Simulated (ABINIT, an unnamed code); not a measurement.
# Quasiparticle gap of NaCl (Fm-3m) in ABINIT, part 3 of 3

Aim: the G0W0 gap of NaCl (Fm-3m) on PBE, step by step.

ABINIT 10.8.3.22 (patched build); PBE and many-body steps on it, plane waves. Known limits of the many-body steps: not at the basis limit; coarse k mesh.

So far. Step 4 (Empty states on the mesh, 4×4×4 mesh, 33 bands): On this mesh the gap is 5.150 eV. Step 5 (Screening, 4×4×4 mesh, 29 bands, screening to 98 eV): Local fields lower ε∞ by 15 %. On a Γ-centred mesh this coarse the value itself is usually too large, while a short band sum pulls it down.

The database entry behind the starting cell differs from later determinations by our own check (an axis about 0.4 % short against later determinations), so it need not match the best structure at ambient conditions.

## (6) Self-energy, 4×4×4 mesh, 29 bands, screening to 98 eV

The self-energy is evaluated for the states that the input lists, and the levels follow from it, in one-shot runs by the linearised quasiparticle equation.

This step: G0W0 on PBE, plane waves, norm-conserving pseudopotentials.

Input file run.abi:

```
acell 3*1.0 Angstrom
rprim 
  0.000000000000 2.810000000000 2.810000000000
  2.810000000000 0.000000000000 2.810000000000
  2.810000000000 2.810000000000 0.000000000000
ntypat 2
znucl 11 17
natom 2
typat 1 2
xred 
  0.000000000000 0.000000000000 0.000000000000
  0.500000000000 0.500000000000 0.500000000000
pp_dirpath "pseudos"
pseudos "Na.upf, Cl.upf"
ecut 38
ngkpt 4 4 4
nshiftk 1
shiftk 0 0 0
kptopt 1
chksymbreak 0
istwfk *1
occopt 1
irdwfk 1
optdriver 4
nband 29
gwcalctyp 0
ecutsigx 38
symsigma 1
nkptgw 1
kptgw 
  0.0000000000 0.0000000000 0.0000000000
bdgw 
  6 12
ecuteps 3.6
irdscr 1
ppmodel 1
indata_prefix "in"
outdata_prefix "out"
tmpdata_prefix "tmp"
```

The run is started by

```sh
abinit run.abi > log
```

Numbers of over 12 decimals in the logs are rounded to 6 here.

What it wrote:

```text
.Version 10.8.3.22 of ABINIT. v10.8.2 released Aug 2026.

 Symmetries : space group Fm -3 m (#225); Bravais cF (face-center cubic)
[... echo of the input left out ...]
== DATASET  1 ==================================================================
-   mpi_nproc: 1, omp_nthreads: -1 (-1 if OMP is not activated)

--- !DatasetInfo
iteration_state: {dtset: 1, }
dimensions: {natom: 2, nkpt: 8, mband: 29, nsppol: 1, nspinor: 1, nspden: 1, mpw: 3383, }
cutoff_energies: {ecut:  38.0, pawecutdg:  -1.0, }
electrons: {nelect:   1.60000000E+01, charge:   0.00000000E+00, occopt:   1.00000000E+00, tsmear:   1.00000000E-02, }

 SIGMA: Calculation of the GW corrections

 Based on a program developped by R.W. Godby, V. Olevano, G. Onida, and L. Reining.
 Incorporated in ABINIT by V. Olevano, G.-M. Rignanese, and M. Torrent.
.Using double precision arithmetic ; gwpc =  8

[... cell and pseudopotentials left out ...]
--------------------------------------------------------------------------------

 ==== K-mesh for the wavefunctions ====
 Number of points in the irreducible wedge :     8
[... list of points left out ...]
 Together with 48 symmetry operations and time-reversal symmetry
 yields    64 points in the full Brillouin Zone.

 ==== Q-mesh for screening function ====
 Number of points in the irreducible wedge :     8
[... list of points left out ...]
 Together with 48 symmetry operations and time-reversal symmetry
 yields    64 points in the full Brillouin Zone.

 vcoul_init : cutoff-mode = AUXILIARY_FUNCTION
 q-points for optical limit:   1
     1)      0.000010    0.000020    0.000030
 setmesh: FFT mesh size selected  =    45x   45x   45
          total number of points  =        91125

 Number of electrons calculated from density =   16.0000; Expected =   16.0000
 average of density, n =  0.053429
 r_s =    1.6471
 omega_plasma =   22.2968 [eV]

 === KS Band Gaps ===
  >>>> For spin  1
   Minimum direct gap =   5.1497 [eV], located at k-point      :   0.0000  0.0000  0.0000
   Fundamental gap    =   5.1497 [eV], Top of valence bands at :   0.0000  0.0000  0.0000
                                       Bottom of conduction at :   0.0000  0.0000  0.0000
 SIGMA fundamental parameters:
 PLASMON POLE MODEL  1
 number of plane-waves for SigmaX                 3383
 number of plane-waves for SigmaC and W            113
 number of plane-waves for wavefunctions          3383
 number of bands                                    29
 number of independent spin polarizations            1
 number of spinorial components                      1
 number of k-points in IBZ                           8
 number of q-points in IBZ                           8
 number of symmetry operations                      48
 number of k-points in BZ                           64
 number of q-points in BZ                           64
 number of frequencies for dSigma/dE                 9
 frequency step for dSigma/dE [eV]                0.25
 number of omega for Sigma on real axis              0
 max omega for Sigma on real axis  [eV]           0.00
 zcut for avoiding poles [eV]                     0.10

 EPSILON^-1 parameters (SCR file):
 dimension of the eps^-1 matrix on file            113
 dimension of the eps^-1 matrix used               113
 number of plane-waves for wavefunctions          3383
 number of bands                                    29
 number of q-points in IBZ                           8
 number of frequencies                               2
 number of real frequencies                          1
 number of imag frequencies                          1

 matrix elements of self-energy operator (all in [eV])

 Perturbative Calculation

--- !SelfEnergy_ee
iteration_state: {dtset: 1, }
kpoint     : [   0.000,    0.000,    0.000, ]
spin       : 1
KS_gap     :    5.150
QP_gap     :    7.919
Delta_QP_KS:    2.769
data: !SigmaeeData |
     Band     E0 <VxcDFT>   SigX SigC(E0)      Z dSigC/dE  Sig(E)    E-E0       E
        6  -0.539 -14.493 -18.927   2.514   0.816  -0.226 -16.059  -1.566  -2.104
        7  -0.539 -14.493 -18.927   2.514   0.816  -0.226 -16.059  -1.566  -2.104
        8  -0.539 -14.493 -18.927   2.514   0.816  -0.226 -16.059  -1.566  -2.104
        9   4.611  -8.178  -4.163  -2.629   0.868  -0.152  -6.974   1.203   5.814
       10  10.523  -8.376  -3.599  -2.641   0.863  -0.159  -6.532   1.844  12.367
       11  10.523  -8.376  -3.599  -2.641   0.863  -0.159  -6.532   1.844  12.367
       12  10.523  -8.376  -3.599  -2.641   0.863  -0.159  -6.532   1.844  12.367

== END DATASET(S) ==============================================================
================================================================================

 -outvars: echo values of variables after computation  --------
           etotal      0.0000000000E+00
            nband          29
             nkpt           8
          spgroup         225
 [... the other variables as echoed above ...]

 Calculation completed.
```

This step gave:

```yaml
g0w0_gap_on_the_points_computed: 7.918 eV
starting_gap_on_the_mesh: 5.150 eV
k_of_the_valence_top: 0, 0, 0
k_of_the_conduction_bottom: 0, 0, 0
z_at_the_valence_top: 0.816
z_at_the_conduction_bottom: 0.868
least_direct_g0w0_gap_on_the_computed_points: 7.918 eV
```

The gap on the mesh goes from 5.15 eV to 7.92 eV, a correction of +2.77 eV.

Limits: finite bands, cutoff and mesh; coarse k mesh. v1 is the top filled band, c1 the lowest empty one. Levels before and after the correction, in eV, zero at the valence-band top of each column:

```
           conduction bottom  valence top
Kohn-Sham               5.15         0.00
     G0W0               7.92         0.00
```

```
             level  energy (eV)
Kohn-Sham  Γ v3-v1        0.000
Kohn-Sham     Γ c1        5.150
Kohn-Sham  Γ c2-c4       11.062
     G0W0  Γ v3-v1        0.000
     G0W0     Γ c1        7.918
     G0W0  Γ c2-c4       14.471
```

## (8) Summary of results

```
PBE gap              : 5.15 eV, direct
G0W0 gap on the mesh : 7.92 eV
GW settings          : 4×4×4 mesh, 29 bands, screening to 98 eV, Godby-Needs plasmon pole
known limits         : not at the basis limit; coarse k mesh
```

**Reading.** G0W0 moves the gap on the mesh from 5.15 eV to 7.92 eV (+2.77 eV), with Z of 0.82 and 0.87 at the edges. Local fields lower the RPA ε∞ on this mesh from 2.77 to 2.35; a Γ-centred mesh this coarse tends to raise both, most where the direct gap is narrow, while a short band sum lowers them. Only 1 of the mesh's irreducible points was corrected, so a valley elsewhere could overtake. The dearest step here is «bands along the symmetry lines». Bands and cutoff are finite, so the gap is not at the basis limit. The miss can reach some tenths of an eV and take either sign; the mesh is an error of its own. In the G0W0 run levels were corrected at 1 k point alone, so a gap called «on the mesh» is the least over those, and an edge elsewhere would be missed. The 4×4×4 mesh is coarse for this cell, which bears on the long-range parts of exchange and screening.

[Paths, hosts, dates, memory and timing lines, banners, echoed tables and standing remarks are left out of the program output.]

[Logs are printed without paths, hosts, clocks, repeated set-up lines and the standing remarks that a program may print on its own settings, such as how far it seeks lower states.]

[Runs of the session that timed out or met a known fault of the program may be left out.]

[Hosts, paths, dates, database ids (printed as entryN), source tags and the programs' standing remarks are cut or masked in the printed files.]

[G0W0 gaps are taken among the corrected bands and points alone; a level outside them can change the order at an edge.]

[Where the unnamed code stands beside ABINIT at settings called matched, ABINIT's density can come from a denser mesh and the files from another edition; pairs whose starting gaps differed by over 0.03 eV were left out, so agreement reads better than it is.]
